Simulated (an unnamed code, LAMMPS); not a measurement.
**A ladder of settings on glassy 74P2O5-13Na2O-13CaO (mol %) (134 atoms)**

One fixed geometry of glassy 74P2O5-13Na2O-13CaO (mol %) (134 atoms) is solved on a ladder of settings. A setting counts as converged where the r.m.s. difference of forces stays under 1 % of the r.m.s. force.

Program: the unnamed code. Level of theory: Kohn-Sham DFT, PBE, PAW (set soft_2), plane waves. Results are calculated unless marked as measured.

### 1. The structure

The cell holds 134 atoms: 34 P, 6 Na, 3 Ca and 91 O. Its edges and angles: a = 12.338 Å, b = 12.338 Å, c = 12.338 Å, α = 90.0°, β = 90.0°, γ = 90.0°. 134 atoms (34 P, 6 Na, 3 Ca, 91 O) placed at random at 2.45 g/cm³, melted at 4000 K for 10 ps at fixed volume with the Morse and Coulomb pair potential with partial charges (Pedone, Malavasi, Menziani, Cormack and Segre, J. Phys. Chem. B 110, 11780 (2006)). Quenched from 4000 K to 300 K at 500 K/ps and fixed volume, held 10 ps at zero pressure.

Limits known from the start: The quench rate of 500 K/ps is orders of magnitude faster than experiment, which tends to freeze in extra defects. The network of bonds at the start is that of the classical potential that made the cell, and needn't be the one that DFT or experiment would give. Sampling is at Γ alone, for a cell whose shortest periodic width is 12 Å.

### 2. How the cell was made

A classical potential makes the cell.

This step: classical MD, Morse and Coulomb pair potential with partial charges (Pedone, Malavasi, Menziani, Cormack and Segre, J. Phys. Chem. B 110, 11780 (2006)) (LAMMPS 22 Jul 2025 - Update 4).

File in.lmp:

```
# melt-quench of P34Na6Ca3O91
units metal
atom_style charge
boundary p p p
region box block 0 12.3272 0 12.3272 0 12.3272
create_box 4 box
mass 1 30.9738   # P
mass 2 22.9898   # Na
mass 3 40.0780   # Ca
mass 4 15.9990   # O
create_atoms 1 random 34 716036 NULL overlap 1.5 maxtry 2000
create_atoms 2 random 6 716043 NULL overlap 1.5 maxtry 2000
create_atoms 3 random 3 716050 NULL overlap 1.5 maxtry 2000
create_atoms 4 random 91 716057 NULL overlap 1.5 maxtry 2000
pair_style hybrid/overlay pedone 5.5 coul/long 8.0
pair_coeff * * coul/long
pair_coeff 1 4 pedone 0.831326 2.585833 1.800790 1   # P-O
pair_coeff 2 4 pedone 0.023363 1.763867 3.006315 5   # Na-O
pair_coeff 3 4 pedone 0.030211 2.241334 2.923245 5   # Ca-O
pair_coeff 4 4 pedone 0.042395 1.379316 3.618701 22   # O-O
set type 1 charge 3
set type 2 charge 0.6
set type 3 charge 1.2
set type 4 charge -1.2
kspace_style pppm 1.0e-4
neigh_modify delay 0 every 1 check yes
thermo_style custom step time temp pe press density
thermo_modify norm yes
timestep 0.002
thermo 100
min_style cg
minimize 1e-4 1e-4 200 2000
reset_timestep 0
velocity all create 4000 716037 mom yes dist gaussian
# [... 11 lines left out ...]
fix md all nvt temp 4000 300 0.2
run 3700 post no
unfix md
thermo 1666
fix md all npt temp 300 300 0.2 iso 0 0 2
run 5000 post no
unfix md
write_dump all custom glass.dump id type xs ys zs modify sort id
```

Launch:

```console
lmp -in in.lmp -log none -nocite
```

Numbers of over 12 decimals in the logs are rounded to 6 here.

Output:

```text
LAMMPS (22 Jul 2025 - Update 4)
Created orthogonal box = (0 0 0) to (12.3272 12.3272 12.3272)
Created 34 atoms
Created 6 atoms
Created 3 atoms
Created 91 atoms
PPPM initialization ...
  G vector (1/distance) = 0.39148752
  grid = 15 15 15
  estimated relative force accuracy = 4.8644519e-05
   Step          Time           Temp          PotEng         Press         Density
         0   0              0             -3.9448227      613100.24      2.4529849
       100   0.2            0             -20.650384     -12291.254      2.4529849
       103   0.206          0             -20.65735      -8976.182       2.4529849
[... 19 lines left out ...]
[... 2 lines left out ...]
   Step          Time           Temp          PotEng         Press         Density
[... 12 lines left out ...]
   Step          Time           Temp          PotEng         Press         Density
[... 1 line left out ...]
      9996   19.992         314.53422     -20.825978     -12353.716      2.4608646
     11662   23.324         320.59        -20.822171     -6179.1729      2.4470123
     13328   26.656         285.06878     -20.825818     -6501.0552      2.456596
     14700   29.4           301.38125     -20.829015     -6097.5057      2.4463827
```

### 3. Plane-wave single point

This run is the reference for what follows, at a cutoff of 420 eV.

File input.yaml:

```yaml
crystal:
  lattice:
    - [12.33828, 0.0, 0.0]
    - [0.0, 12.33828, 0.0]
    - [0.0, 0.0, 12.33828]
  atoms:
    - { symbol: P, position: [0.35672, 0.94491, 0.26027] }
    - { symbol: P, position: [0.03565, 0.81944, 0.61874] }
    - { symbol: P, position: [0.18215, 0.7459, 0.05175] }
    - { symbol: P, position: [0.05956, 0.57152, 0.58981] }
    - { symbol: P, position: [0.11089, 0.02162, 0.26184] }
    - { symbol: P, position: [0.72711, 0.8576, 0.38014] }
    - { symbol: P, position: [0.57719, 0.80319, 0.18712] }
    - { symbol: P, position: [0.29837, 0.77278, 0.43912] }
    - { symbol: P, position: [0.50382, 0.56645, 0.17552] }
    - { symbol: P, position: [0.60897, 0.41284, 0.52398] }
    - { symbol: P, position: [0.55404, 0.38147, 0.79031] }
    - { symbol: P, position: [0.44119, 0.05476, 0.45835] }
    - { symbol: P, position: [0.3612, 0.34914, 0.45918] }
    - { symbol: P, position: [0.6721, 0.7387, 0.59608] }
    - { symbol: P, position: [0.42952, 0.72509, 0.64954] }
    - { symbol: P, position: [0.81424, 0.18733, 0.31096] }
    - { symbol: P, position: [0.47, 0.29462, 0.13022] }
    - { symbol: P, position: [0.98121, 0.84375, 0.37296] }
    - { symbol: P, position: [0.3894, 0.19134, 0.81956] }
    - { symbol: P, position: [0.09024, 0.55889, 0.18015] }
    - { symbol: P, position: [0.6659, 0.38675, 0.25469] }
    - { symbol: P, position: [0.88295, 0.52136, 0.31001] }
    - { symbol: P, position: [0.6626, 0.06028, 0.97492] }
    - { symbol: P, position: [0.0507, 0.03376, 0.01925] }
    - { symbol: P, position: [0.81126, 0.53695, 0.62266] }
    - { symbol: P, position: [0.44662, 0.55709, 0.9328] }
    - { symbol: P, position: [0.00333, 0.32275, 0.39491] }
    - { symbol: P, position: [0.29943, 0.55277, 0.32212] }
    - { symbol: P, position: [0.97596, 0.23936, 0.88644] }
    - { symbol: P, position: [0.0674, 0.33487, 0.08296] }
    - { symbol: P, position: [0.65975, 0.16107, 0.50674] }
    - { symbol: P, position: [0.84018, 0.89551, 0.03963] }
    [... 96 atom lines left out ...]
    - { symbol: O, position: [0.93119, 0.55776, 0.58448] }
    - { symbol: O, position: [0.17308, 0.74476, 0.92658] }
    - { symbol: O, position: [0.3703, 0.62845, 0.68986] }
    - { symbol: O, position: [0.85538, 0.27262, 0.8923] }
    - { symbol: O, position: [0.47907, 0.87034, 0.22905] }
    - { symbol: O, position: [0.8485, 0.61065, 0.38191] }
kpoints:
  mp_grid: { grid: [1, 1, 1] }
hamiltonian:
  xc: pbe
scf:
  occupations: { method: gaussian, width: 0.05 }
output:
  forces: true
  stress: true
  populations: intrinsic
  dos:
    method: { smearing: { sigma: 0.15 } }
    de: 0.1
    projected: { site_lists: { Ca: [Ca], Na: [Na], O: [O], P: [P] } }
  eigenvalues: true
  write_density: true
  write_potential: true
  volumetric_format: npy
  elf: true
```

Launch:

```console
dft run input.yaml --threads 8 --pin off --max-ram 15872MiB --backend cpu --events-out ev --progress --plain --runs-dir out
```

Output:

```text
Engine: dft, aarch64-unknown-linux-gnu
Pseudopotentials: kind: paw
Pseudopotential: P, paw, valence charge 5, recommended cutoff 420 eV (normal), P.paw
Pseudopotential: Na, paw, valence charge 9, recommended cutoff 420 eV (normal), Na.paw
Pseudopotential: Ca, paw, valence charge 10, recommended cutoff 420 eV (normal), Ca.paw
Pseudopotential: O, paw, valence charge 6, recommended cutoff 420 eV (normal), O.paw
Functional definition: PBE
  parameter kappa = 0.804
  parameter beta = 0.066725
  exchange = pbe_x(kappa = kappa, mu = beta*pi^2/3)
  correlation = pbe_c(beta = beta)
Crystal: 134 atoms, lattice volume = 1878.295 Å³
Basis set: ecut = 420 eV, 36785 PW (Γ), exchange–correlation on 180×180×180 points (8 copies of the dense FFT grid, shifted against one another)
Bands: 534, of which v1, the nominal top of the filled ones, is band 400 counted from 1 (399 counted from 0)
Symmetry: 1 space group operations
Space group: P1 (ITA 1), of the structure as read, at distance tolerance 1.2e-4 Å
k-points: 1
Non-local potential: P, projectors of the file, l = 0: 2, l = 1: 2, l = 2: 2
Non-local potential: Na, projectors of the file, l = 0: 3, l = 1: 2, l = 2: 1
Non-local potential: Ca, projectors of the file, l = 0: 3, l = 1: 2, l = 2: 2
Non-local potential: O, projectors of the file, l = 0: 2, l = 1: 2, l = 2: 1
PAW form: soft (Blöchl's): semilocal exchange-correlation on the pseudo side does not see the compensation charge
PAW one-centre angular grid: P, 110 points (default); XC on 64 Gauss nodes
PAW one-centre angular grid: Na, 110 points (default); XC on 64 Gauss nodes
PAW one-centre angular grid: Ca, 110 points (default); XC on 64 Gauss nodes
PAW one-centre angular grid: O, 110 points (default); XC on 64 Gauss nodes
Initial density: superposition of atomic densities (neutral atoms: chi_scale 0, normalization atom), corrected by the library's trained network
Initial wavefunctions: pseudopotential atomic-orbital guess
Functional: x = pbe(κ = 0.804, μ = 0.219515), c = pbe(β = 0.066725)
SCF iter   1: F=—  HF=-91720.601060 eV  |F-HF|=—  |Δ(HF+E_count)|=         —  Δρ=7.40e-3  dr2=1.49e0  ethr=1.77e-3  ⟨swp⟩=8.0  Hψ=3005  notcnv=0  defer=101
preconditioner: auto → Resta (q_TF=auto, 2.367 Å⁻¹)  ε∞=3.0  [insulator: Δε(μ)=1.344 eV  Ē_g=16.804 eV  σ=0.050 eV  W_gap=1.00  n_scr=436 (ndim 8)  ℏωp=24.0 eV  f_vac=0.219  D(μ)=0.00/eV (n_scr^D=0)  ε∞_Penn≈3.0]
SCF iter   2: F=—  HF=-91720.233427 eV  |F-HF|=—  |Δ(HF+E_count)|=   3.68e-1  Δρ=4.03e-3  dr2=2.63e-1  ethr=1.86e-4  ⟨swp⟩=3.0  Hψ=939  notcnv=0  defer=129
SCF iter   3: F=—  HF=-91720.174758 eV  |F-HF|=—  |Δ(HF+E_count)|=   5.87e-2  Δρ=1.56e-3  dr2=8.36e-2  ethr=3.29e-5  ⟨swp⟩=3.0  Hψ=930  notcnv=0  defer=129
SCF iter   4: F=—  HF=-91720.154378 eV  |F-HF|=—  |Δ(HF+E_count)|=   2.04e-2  Δρ=9.57e-4  dr2=1.71e-2  ethr=1.05e-5  ⟨swp⟩=3.0  Hψ=700  notcnv=0  defer=129
SCF iter   5: F=—  HF=-91720.153019 eV  |F-HF|=—  |Δ(HF+E_count)|=   1.36e-3  Δρ=4.64e-4  dr2=5.40e-3  ethr=2.14e-6  ⟨swp⟩=3.0  Hψ=985  notcnv=0  defer=129
SCF iter   6: F=—  HF=-91720.152349 eV  |F-HF|=—  |Δ(HF+E_count)|=   6.70e-4  Δρ=1.82e-4  dr2=7.01e-4  ethr=6.75e-7  ⟨swp⟩=2.0  Hψ=697  notcnv=0  defer=129
SCF iter   7: F=—  HF=-91720.152358 eV  |F-HF|=—  |Δ(HF+E_count)|=   9.04e-6  Δρ=9.64e-5  dr2=2.44e-4  ethr=8.77e-8  ⟨swp⟩=3.0  Hψ=840  notcnv=0  defer=129
SCF iter   8: F=—  HF=-91720.152366 eV  |F-HF|=—  |Δ(HF+E_count)|=   8.54e-6  Δρ=4.61e-5  dr2=5.30e-5  ethr=3.05e-8  ⟨swp⟩=2.0  Hψ=693  notcnv=0  defer=129
SCF iter   9: F=—  HF=-91720.157361 eV  |F-HF|=—  |Δ(HF+E_count)|=   4.99e-3  Δρ=1.34e-5  dr2=5.39e-6  ethr=6.62e-9  ⟨swp⟩=3.0  Hψ=704  notcnv=0  defer=129
SCF iter  10: F=—  HF=-91720.157362 eV  |F-HF|=—  |Δ(HF+E_count)|=   1.08e-6  Δρ=5.92e-6  dr2=6.69e-7  ethr=6.73e-10  ⟨swp⟩=3.0  Hψ=694  notcnv=0  defer=129
SCF iter  11: F=—  HF=-91720.157362 eV  |F-HF|=—  |Δ(HF+E_count)|=   3.34e-8  Δρ=2.20e-6  dr2=1.03e-7  ethr=8.37e-11  ⟨swp⟩=3.0  Hψ=838  notcnv=0  defer=129
SCF iter  12: F=-91720.157362 eV  HF=-91720.157362 eV  |F-HF|=9.18e-9  |Δ(HF+E_count)|=   2.92e-9  Δρ=1.08e-6  dr2=2.02e-8  ethr=1.25e-11  ⟨swp⟩=29.0  Hψ=5661  notcnv=0
SCF 1 converged in 12 iterations: F = -91720.157362 eV  dr2 = 2.02e-8
  greatest PAW one-centre occupation: 0.999 electrons in one spin orbital (limit 2), on the Na atom at site 37 (counted from 0), in its partial waves of l = 0
WARN: The input density's exchange-correlation potential varies sharply where the density is thin. Do not read a vacuum level from v_tot or v_xc, or from such a field of the output density. On a cell that repeats whose density bears no net charge and no dipole along the vacuum's axis use v_es (v_loc + v_h of the components); [...]
SCF converged after 12 iterations
Free energy (F): -91720.157362 eV
Harris-Foulkes:  -91720.157362 eV  (|F-HF|=9.18e-9)
Internal energy: -91720.157356 eV  (E = F + TS)
E sigma→0 (E₀):  -91720.157359 eV
Entropy (-TS):   -0.000006 eV (-0.000 meV/atom)
Fermi energy:    4.877292 eV
--- Per-component energies (eV) ---
  E_band       = -5774.797760
  E_kinetic    = 20409.578359
  E_local      = -67323.546584  (includes V_loc(G=0)·N_el)
  E_nonlocal   = 6284.580181
  E_hartree    = 25200.286899
  E_xc         = -9511.846601
  E_vxc        = -11529.075361  (∫ρ·V_xc dr)
  E_paw        = -37958.116043  (= ΣΔE_a)
  E_vpaw       = -4017.137355  (= ΣTr[D̂ρ^β])
  E_aug_tail   = 0.230529  (compensation charges beyond the density's cutoff)
  E_ewald      = -28821.324096
  E_smearing   = -0.000006  (= −TS)
  E_closure    = -0.000000  (closes the sum)
  Σ components = -91720.157362   (vs F -91720.157362, Δ=0.00e0)
--- Forces (eV/Å), atoms counted from 1 ---
  atom   1  P      0.41605465     0.13411246    -0.29873452
  atom   2  P     -1.84346388     0.04087773     1.68754082
  atom   3  P      2.64557123     6.68265843    -1.94884806
  atom   4  P     -0.20717827     0.47508787    -5.00157850
  atom   5  P      0.17620373     1.44846151     0.32544670
  atom   6  P     -0.53972471     4.95319372     0.52787860
  atom   7  P     -0.32525073     5.28633924    -1.02575143
  atom   8  P     -3.87744301     4.35870110     3.34594715
  atom   9  P      0.73722388    -1.41870399    -0.15437847
  atom  10  P     -1.79688396     3.41149072    -3.47759362
  atom  11  P      0.73961800    -0.62592912    -1.24673734
  atom  12  P     -1.10374564    -2.87637850     5.73155860
  atom  13  P      3.54658620    -4.57246212     0.55404234
  atom  14  P     -1.63025089     2.11735965     0.23530661
[...]
atom 133  O      0.14645032    -0.39159456     0.15831199
  atom 134  O      0.32720498     0.25934411    -0.98286819
  max |Σ_I F_I| component: 5.84e-5 eV/Å
--- Stress (GPa, compression-positive) ---
        0.340976       0.152906       0.061822
        0.152907       4.264223      -0.174302
        0.061821      -0.174303       1.607654
  P = ⅓ Tr σ = 2.0710 GPa (20.710 kbar)
--- Band table (eV) ---
  k-point 0: bands = ["-47.9428", "-47.9292", "-46.9039", "-46.8078", [... 518 levels ...], "12.6476", "12.6973", "12.7290", "12.7704", "12.7855", "12.7926", "12.8240", "12.8545", "12.9118", "12.9289", "12.9716", "12.9877"]
--- intrinsic populations: 134 sites ---
  site symbol       q [e]
     0      P      2.8145
     1      P      2.8540
     2      P      2.8871
[...]
133      O      6.9355
  spilling = -0.000000 (of n_electrons = 800.000000)
```

Wall time 4 min (8 threads of Arm Neoverse N1, shared host); peak memory 2.9 GiB; 8.4 min of CPU time.

The column dr2 measures how far the density is from self-consistency, as an energy; F and HF (Harris–Foulkes) agree once it is small.

The program notes that the exchange-correlation potential is rough where the density is thin.

The run gave:

```yaml
free_energy: -91720.1574 eV
free_energy_per_atom: -684.4788 eV/atom
scf_cycles: 12
pressure: 2.071 GPa
r_m_s_force_component: 1.75 eV/Å
longest_force: 7.447 eV/Å
fermi_energy: 4.877 eV
spacing_of_highest_filled_and_lowest_empty_level: 0.3025 eV
```

The r.m.s. force component of 1.8 eV/Å and the pressure of 2.1 GPa set the scale for the differences below.

### 4. Accuracy high

The program's preset is set to high. The cutoff stays at 420 eV, so this doesn't test the plane-wave basis.

input.yaml, as its differences from that of step 3:

```diff
@@ -22,5 +22,2 @@
   eigenvalues: true
-  write_density: true
-  write_potential: true
-  volumetric_format: npy
-  elf: true
+accuracy: high
```

Output:

```text
[...]
Crystal: 134 atoms, lattice volume = 1878.295 Å³
Basis set: ecut = 420 eV, 36785 PW (Γ), exchange–correlation on 192×192×192 points (8 copies of the dense FFT grid, shifted against one another)
Bands: 534, of which v1, the nominal top of the filled ones, is band 400 counted from 1 (399 counted from 0)
Symmetry: 1 space group operations
[...]
k-points: 1
[...]
SCF iter   1: F=—  HF=-91720.601222 eV  |F-HF|=—  |Δ(HF+E_count)|=         —  Δρ=7.40e-3  dr2=1.49e0  ethr=1.77e-3  ⟨swp⟩=8.0  Hψ=3005  notcnv=0  defer=101
[...]
SCF iter  13: F=—  HF=-91720.157362 eV  |F-HF|=—  |Δ(HF+E_count)|=   1.66e-9  Δρ=3.62e-7  dr2=2.81e-9  ethr=2.50e-12  ⟨swp⟩=3.0  Hψ=794  notcnv=0
SCF iter  14: F=-91720.157362 eV  HF=-91720.157362 eV  |F-HF|=5.53e-10  |Δ(HF+E_count)|=  1.16e-10  Δρ=2.17e-7  dr2=9.15e-10  ethr=1.00e-12  ⟨swp⟩=6.0  Hψ=1763  notcnv=0
SCF 1 converged in 14 iterations: F = -91720.157362 eV  dr2 = 9.15e-10
[...]
SCF converged after 14 iterations
Free energy (F): -91720.157362 eV
[...]
Internal energy: -91720.157356 eV  (E = F + TS)
E sigma→0 (E₀):  -91720.157359 eV
Entropy (-TS):   -0.000006 eV (-0.000 meV/atom)
Fermi energy:    4.877286 eV
[...]
Σ components = -91720.157362   (vs F -91720.157362, Δ=0.00e0)
--- Forces (eV/Å), atoms counted from 1 ---
  atom   1  P      0.41605849     0.13411238    -0.29873687
  atom   2  P     -1.84345520     0.04089409     1.68755627
  atom   3  P      2.64557191     6.68269537    -1.94883056
  atom   4  P     -0.20716879     0.47509952    -5.00159156
[...]
atom 134  O      0.32720708     0.25933892    -0.98287304
  max |Σ_I F_I| component: 1.30e-5 eV/Å
--- Stress (GPa, compression-positive) ---
        0.340982       0.152910       0.061823
        0.152911       4.264213      -0.174310
        0.061823      -0.174311       1.607654
  P = ⅓ Tr σ = 2.0710 GPa (20.710 kbar)
--- Band table (eV) ---
[...]
--- intrinsic populations: 134 sites ---
  site symbol       q [e]
     0      P      2.8145
     1      P      2.8540
     2      P      2.8871
[...]
133      O      6.9355
  spilling = -0.000000 (of n_electrons = 800.000000)
```

Wall time 3.9 min (8 threads); peak memory 3 GiB.

Forces differ from the reference by 0.007 meV/Å r.m.s., 4.0e-4 % of their size, well within a tolerance of 1 %.

### 5. Dispersion D3(BJ)

Semilocal functionals miss long-range dispersion, so a term for it is added. Such a term doesn't depend on the density, so the levels stay.

This step: Kohn-Sham DFT, PBE+D3(BJ), PAW (set soft_2), plane waves (unnamed code).

input.yaml, as its differences from that of step 4:

```diff
@@ -11,2 +11,3 @@
   xc: pbe
+  dispersion: d3bj
 scf:
@@ -16,3 +17,3 @@
   stress: true
-  populations: intrinsic
+  populations: true
   dos:
@@ -22,2 +23 @@
   eigenvalues: true
-accuracy: high
```

Output:

```text
[...]
Crystal: 134 atoms, lattice volume = 1878.295 Å³
Basis set: ecut = 420 eV, 36785 PW (Γ), exchange–correlation on 180×180×180 points (8 copies of the dense FFT grid, shifted against one another)
Bands: 534, of which v1, the nominal top of the filled ones, is band 400 counted from 1 (399 counted from 0)
Symmetry: 1 space group operations
[...]
k-points: 1
[...]
SCF iter   1: F=—  HF=-91738.767429 eV  |F-HF|=—  |Δ(HF+E_count)|=         —  Δρ=7.40e-3  dr2=1.49e0  ethr=1.77e-3  ⟨swp⟩=8.0  Hψ=3005  notcnv=0  defer=101
[...]
SCF iter  11: F=—  HF=-91738.323730 eV  |F-HF|=—  |Δ(HF+E_count)|=   3.34e-8  Δρ=2.20e-6  dr2=1.03e-7  ethr=8.37e-11  ⟨swp⟩=3.0  Hψ=838  notcnv=0  defer=129
SCF iter  12: F=-91738.323730 eV  HF=-91738.323730 eV  |F-HF|=9.14e-9  |Δ(HF+E_count)|=   2.65e-9  Δρ=1.08e-6  dr2=2.02e-8  ethr=1.25e-11  ⟨swp⟩=21.0  Hψ=3584  notcnv=0
SCF 1 converged in 12 iterations: F = -91738.323730 eV  dr2 = 2.02e-8
[...]
SCF converged after 12 iterations
Free energy (F): -91738.323730 eV
[...]
Internal energy: -91738.323724 eV  (E = F + TS)
E sigma→0 (E₀):  -91738.323727 eV
Entropy (-TS):   -0.000006 eV (-0.000 meV/atom)
Fermi energy:    4.877292 eV
[...]
Σ components = -91738.323730   (vs F -91738.323730, Δ=0.00e0)
--- Forces (eV/Å), atoms counted from 1 ---
  atom   1  P      0.41254879     0.12419094    -0.31158816
  atom   2  P     -1.85703962     0.00778259     1.66756760
  atom   3  P      2.67165779     6.70812626    -1.90445372
  atom   4  P     -0.21363597     0.49240503    -5.06433252
[...]
atom 134  O      0.32738257     0.26251896    -0.96593741
  max |Σ_I F_I| component: 5.83e-5 eV/Å
--- Stress (GPa, compression-positive) ---
       -1.321969       0.172843       0.076197
        0.172844       2.625798      -0.169277
        0.076196      -0.169279      -0.038290
  P = ⅓ Tr σ = 0.4218 GPa (4.218 kbar)
--- Band table (eV) ---
[...]
--- Löwdin populations: 134 sites ---
  site symbol       q [e]
     0      P      2.7833
     1      P      2.8236
     2      P      2.8566
[...]
133      O      6.7929
  spilling = 0.017172 (of n_electrons = 800.000000)
```

It took 3.1 min on 8 threads; peak memory 2.9 GiB.

Forces differ from the reference by 12 meV/Å r.m.s., 0.70 % of their size; the pressure by -1.6 GPa.

(Part 1 of 3 ends here.)

[Logs are printed without paths, hosts, clocks, repeated set-up lines and the standing remarks that a program may print on its own settings, such as how far it seeks lower states.]

[Hosts, paths, dates, database ids (printed as entryN), source tags and the programs' standing remarks are cut or masked in the printed files.]
